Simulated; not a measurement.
**BiPO4 (P2_1/m): the dielectric response by several routes**

Wanted: ε∞ of BiPO4 (P2_1/m) from perturbation theory, a sum over states and the RPA step of G0W0, with cost.

Calculated with an electronic-structure code; linear response on r2SCAN, plane waves, PAW.

This is a report of a sequence of runs, with most program output left out.

### Step 1. Starting point

It takes space group P2_1/m (No. 11, monoclinic). Conventional cell: a = 4.709 Å, b = 7.073 Å, c = 4.871 Å, α = 90.00°, β = 96.24°, γ = 90.00°. Nearest to Bi lie 6 O at 2.18 to 2.51 Å. Nearest to P lie 4 O at 1.53 to 1.55 Å. O has 1 P at 1.55 Å and 1 Bi at 2.18 Å nearest. Nearest to O lie 1 P at 1.53 Å and 1 Bi at 2.37 Å. Nearest to O lie 1 P at 1.54 Å and 2 Bi at 2.36 to 2.51 Å. Farther neighbours and most contacts between anions are not listed.

Structure file:

```cif
data_structure
_symmetry_space_group_name_H-M 'P 1'
_symmetry_Int_Tables_number 1
_cell_length_a 4.7090
_cell_length_b 7.0730
_cell_length_c 4.8710
_cell_angle_alpha 90.000
_cell_angle_beta 96.240
_cell_angle_gamma 90.000
_cell_volume 161.28
loop_
_atom_site_label
_atom_site_type_symbol
_atom_site_fract_x
_atom_site_fract_y
_atom_site_fract_z
_atom_site_occupancy
Bi1 Bi 0.16492 0.75000 0.13751 1
Bi2 Bi 0.83508 0.25000 0.86249 1
P3 P 0.30798 0.25000 0.37421 1
P4 P 0.69202 0.75000 0.62579 1
O5 O 0.23693 0.25000 0.67701 1
O6 O 0.76307 0.75000 0.32299 1
O7 O 0.36518 0.75000 0.60615 1
O8 O 0.63482 0.25000 0.39385 1
O9 O 0.17531 0.42034 0.20960 1
O10 O 0.82469 0.92034 0.79040 1
O11 O 0.82469 0.57966 0.79040 1
O12 O 0.17531 0.07966 0.20960 1
```

Geometry: measured cell, ions relaxed with r2SCAN. The runs that relaxed it are not among those shown. Spin-orbit coupling is left out unless a step names it.

### Step 2. Response to a homogeneous field

The response to a uniform field gives ε∞, a yardstick for the screening that GW builds on its mesh.

This step: dielectric response by perturbation theory, r2SCAN, plane waves, PAW; PAW set soft_1.

The input, input.yaml:

```yaml
crystal:
  lattice:
    - [4.709, 0.0, 0.0]
    - [0.0, 7.073, 0.0]
    - [-0.5294454425, 0.0, 4.8421409029]
  atoms:
    - { symbol: Bi, position: [0.1649166619, 0.75, 0.1375081822] }
    - { symbol: Bi, position: [0.8350833381, 0.25, 0.8624918178] }
    - { symbol: P, position: [0.3079813141, 0.25, 0.3742077107] }
    - { symbol: P, position: [0.6920186859, 0.75, 0.6257922893] }
    - { symbol: O, position: [0.2369304934, 0.25, 0.6770108465] }
    - { symbol: O, position: [0.7630695066, 0.75, 0.3229891535] }
    - { symbol: O, position: [0.365178234, 0.75, 0.6061505741] }
    - { symbol: O, position: [0.634821766, 0.25, 0.3938494259] }
    - { symbol: O, position: [0.1753072584, 0.4203437256, 0.2096047843] }
    - { symbol: O, position: [0.8246927416, 0.9203437256, 0.7903952157] }
    - { symbol: O, position: [0.8246927416, 0.5796562744, 0.7903952157] }
    - { symbol: O, position: [0.1753072584, 0.0796562744, 0.2096047843] }
kpoints:
  mp_grid: { grid: [4, 4, 4] }
hamiltonian:
  xc: r2scan
  pseudopotentials: { kind: paw, paw: { folder: soft_1 } }
scf:
  occupations: { method: fixed }
dielectric: {}
```

The run is started by

```sh
dft run input.yaml --threads 3 --pin off --max-ram 92160MiB --backend cuda --events-out ev --progress --plain --runs-dir out --devices 1 --max-vram 13GiB
```

It took 82 s on 1 × NVIDIA H100 80GB HBM3 (shared by 6 runs) with 3 threads of AMD EPYC 7R13 (Zen 3), shared host; peak memory 3.3 GiB.

This step gave:

```yaml
stated_error_of_eps_infinity: 0.016
```

One over ε∞ averages 0.26, near the quarter of exact exchange in PBE0.

High-frequency dielectric tensor:

```
3.76 0.00 0.20
0.00 3.75 0.00
0.20 0.00 3.95
```

Born effective charge (e), principal values of the symmetric part by kind of site:

```csv
atom,atoms with these values,low,middle,high,mean
Bi1,2,4.06,5.14,5.21,4.80
P3,2,3.41,3.69,4.53,3.88
O5,2,-3.53,-1.74,-0.92,-2.06
O7,2,-3.12,-2.37,-0.93,-2.14
O9,4,-3.56,-2.21,-0.93,-2.24
```

In full for P3:

```
 4.03  0.00 -0.07
 0.00  3.41  0.00
 0.88  0.00  4.19
```

### Step 3. Independent-particle spectrum

The independent-particle spectrum shows where the oscillator strength lies, before excitons and local fields.

This step: independent-particle optics on r2SCAN, plane waves, PAW; PAW set soft_1.

Changes to input.yaml since step 2:

```diff
@@ -19,3 +19,3 @@
 kpoints:
-  mp_grid: { grid: [4, 4, 4] }
+  mp_grid: { grid: [6, 4, 6] }
 hamiltonian:
@@ -25,2 +25,4 @@
   occupations: { method: fixed }
-dielectric: {}
+  n_extra_bands: 110
+output:
+  optics: { e_range: [0, 25], de: 0.1, sigma: 0.2 }
```

Elapsed: 2.6 min, on 1 × NVIDIA H100 80GB HBM3 (shared by 6 runs) with 3 threads; peak memory 4.8 GiB.

Numbers from this step:

```yaml
eps_infinity_without_local_fields_xx_yy_zz: 3.918, 3.845, 4.046
electrons_in_the_f_sum_xx_yy_zz: 75.26, 74.68, 75.12
bands_in_the_explicit_sum_the_static_value_is_completed_to_all_bands: 154
```

The sum gives ε∞ = 3.92, 3.84 and 4.05 without local fields.

Independent particles, no local fields, Gaussian width 0.2 eV. Table of ε₂ by photon energy; read off at these points:

```csv
photon energy (eV),xx,yy,zz
4.0,0,0,0
5.0,0.535,0.235,1.66
6.0,3.29,5.57,3.87
7.0,6.30,5.69,5.98
7.2,6.55,5.33,6.34
7.4,6.94,4.58,6.06
8.0,4.69,3.69,4.45
9.0,2.47,1.55,2.79
10.0,0.823,1.08,1.21
11.0,2.37,3.73,2.14
11.7,3.31,3.27,3.32
11.8,3.26,3.24,3.33
12.0,2.98,2.94,3.31
13.0,2.92,2.73,2.49
14.0,1.88,1.95,2.08
15.0,2.47,1.78,2.27
16.0,2.35,2.14,2.10
17.0,1.92,2.09,2.15
18.0,1.73,1.70,1.84
19.0,1.27,1.42,1.40
20.0,1.07,1.10,1.24
21.0,1.06,1.04,0.952
22.0,0.852,0.758,0.795
23.0,0.694,0.612,0.602
24.0,0.526,0.562,0.512
25.0,0.463,0.525,0.426
```

The loss function has structure finer than the step of the table below, so its rows give means over 1 eV, whole bins alone (the curve runs from 0 to 25 eV). Peaks (eV: height): xx 9.4: 0.820, 23.3: 1.41; yy 9.0: 0.500, 22.5: 1.35; zz 9.5: 0.678, 23.3: 1.54.

Independent particles, no local fields, Gaussian width 0.2 eV. Loss function against photon energy; means over each step:

```csv
photon energy (eV),xx,yy,zz
4,0,2.4e-6,1.0e-5
5,0.0173,0.00850,0.0286
6,0.0651,0.0720,0.0983
7,0.103,0.152,0.112
8,0.210,0.254,0.214
9,0.471,0.416,0.394
10,0.280,0.140,0.335
11,0.186,0.201,0.197
12,0.268,0.300,0.250
13,0.333,0.350,0.377
14,0.420,0.428,0.367
15,0.352,0.416,0.394
16,0.400,0.404,0.429
17,0.516,0.461,0.460
18,0.582,0.584,0.542
19,0.762,0.695,0.687
20,0.899,0.885,0.819
21,0.918,0.936,1.01
22,1.09,1.22,1.23
23,1.32,1.32,1.49
24,1.25,1.10,1.36
```

Independent particles, no local fields, Gaussian width 0.2 eV. Table of ε₁ by photon energy:

```csv
photon energy (eV),xx,yy,zz
0,3.87,3.80,4.00
1,3.91,3.84,4.05
2,4.05,3.96,4.20
3,4.31,4.22,4.51
4,4.87,4.75,5.21
5,6.82,6.35,7.75
6,5.91,6.88,4.99
7,4.32,2.56,4.75
8,0.327,1.35,0.677
9,-0.233,0.835,0.130
10,2.00,2.99,1.63
11,2.59,2.05,2.40
12,1.32,0.879,1.55
13,0.981,0.883,0.838
14,0.800,0.771,1.19
15,1.04,0.937,0.787
16,0.637,0.820,0.675
17,0.188,0.457,0.247
18,0.147,0.0389,0.186
19,0.00114,0.0513,-0.0688
20,0.171,0.0986,-0.00453
21,0.279,0.206,0.0907
22,0.216,0.159,0.118
23,0.208,0.298,0.188
24,0.373,0.455,0.344
25,0.469,0.536,0.440
```

### Step 4. RPA screening from the G0W0 run

G0W0 replaces the xc potential by the self-energy, built once from these orbitals. Only a window of levels is corrected, while the sums run over the empty bands that the input names. This step takes PAW set soft_1 files.

This step: G0W0 on r2SCAN, plane waves, PAW; PAW set soft_1.

Changes to input.yaml since step 3:

```diff
@@ -19,3 +19,3 @@
 kpoints:
-  mp_grid: { grid: [6, 4, 6] }
+  mp_grid: { grid: [4, 2, 4] }
 hamiltonian:
@@ -25,4 +25,7 @@
   occupations: { method: fixed }
-  n_extra_bands: 110
-output:
-  optics: { e_range: [0, 25], de: 0.1, sigma: 0.2 }
+gw:
+  n_empty_bands: 884
+  ecut_chi: 180.0
+  qp_bands: [v4, c4]
+  qp_kpoints: band_edges
+  screening: { model: contour_deformation }
```

Run time: 2 min. Hardware: 1 × NVIDIA H100 80GB HBM3 (shared by 6 runs) with 3 threads; peak memory 4.6 GiB.

This step gave:

```
bands summed                                 : 928
RPA ε∞ on this mesh (eigenvalues)            : 3.358, 3.647, 3.770
plane waves in the screening matrix          : 883
G0W0 gap on the mesh                         : 5.824 eV
k of the valence top                         : 0, -0.5, -0.5
k of the conduction bottom                   : 0, 0, -0.5
starting gap on the mesh                     : 4.503 eV
least direct G0W0 gap on the computed points : 6.112 eV
```

The gap on the mesh goes from 4.50 eV to 5.82 eV, a correction of +1.32 eV. Between the two edge states, bare exchange in place of the xc potential would open the gap by 7.87 eV, and correlation takes back 6.55 eV.

Mean over the mesh in bins of 0.25 1/Å. Table of static inverse dielectric function, diagonal by length of q+G:

length of q+G (Å⁻¹), static inverse dielectric function, diagonal and a bar from the least value:
```
     0.33      0.304 
     0.51      0.343 ##
     0.74      0.384 ####
     1.02      0.454 #######
     1.27      0.512 #########
     1.50      0.565 ############
     1.76      0.620 ##############
     2.00      0.667 ################
     2.25      0.712 ##################
     2.50      0.750 ####################
     2.75      0.784 #####################
     3.00      0.814 #######################
     3.25      0.840 ########################
     3.51      0.862 #########################
     3.75      0.880 ##########################
     4.01      0.896 ##########################
     4.25      0.909 ###########################
     4.50      0.920 ###########################
     4.75      0.931 ############################
     5.00      0.940 ############################
     5.25      0.948 #############################
     5.50      0.956 #############################
     5.75      0.962 #############################
     6.00      0.968 #############################
     6.25      0.973 ##############################
     6.50      0.978 ##############################
     6.75      0.981 ##############################
```

### Step 5. The values together

Times are wall times on 1 × NVIDIA H100 80GB HBM3 (shared by 6 runs) with 3 threads of AMD EPYC 7R13 (Zen 3), shared host, good to a factor of about two.

```csv
method,mesh,"ε∞, low",middle,high,mean,time
perturbation theory (local fields and xc kernel),4×4×4 (response on 144 points),3.63,3.75,4.08,3.82,82 s
sum over states (no local fields),6×4×6,3.84,3.92,4.05,3.94,2.6 min
"RPA with local fields, on the GW mesh",4×2×4,3.36,3.65,3.77,3.59,2 min
```

### Step 6. Outcome

- perturbation theory (local fields and xc kernel): 3.63, 3.75, 4.08
- sum over states (no local fields): 3.84, 3.92, 4.05
- RPA with local fields, on the GW mesh: 3.36, 3.65, 3.77

What this shows: Mean Born effective charge: Bi1 4.80, P3 3.88, O5 -2.06, O7 -2.14, O9 -2.24 e. Distinct peaks of the ε₂ (xx) stand at 7.4 and 11.7 eV; the one at 7.4 eV is strongest. The most distinct maxima of the loss function (xx) lie at 9.4 and 23.3 eV, the highest at 23.3 eV. The sum without local fields gives 3.94 in the mean against 3.82 by perturbation theory; local fields lower ε∞ and the xc kernel gives part of it back, though the sum also carries the error of its own mesh. The RPA values on the 4×2×4 mesh average 0.94 times those of perturbation theory (means 3.59 and 3.82). Without the xc kernel RPA should lie a little lower, as the mean does. Ions are clamped, so the lattice part of the static constant is not in these numbers.

[Paths, hosts, dates, memory and timing lines, banners, echoed tables and standing remarks are left out of the program output.]

[Logs are printed without paths, hosts, clocks, repeated set-up lines and the standing remarks that a program may print on its own settings, such as how far it seeks lower states.]

[Runs of the session that timed out or met a known fault of the program may be left out.]

[Cells called generated may have been cut or substituted from an entry of the Crystallography Open Database or the Materials Project.]

[Hosts, paths, dates, database ids (printed as entryN), source tags and the programs' standing remarks are cut or masked in the printed files.]
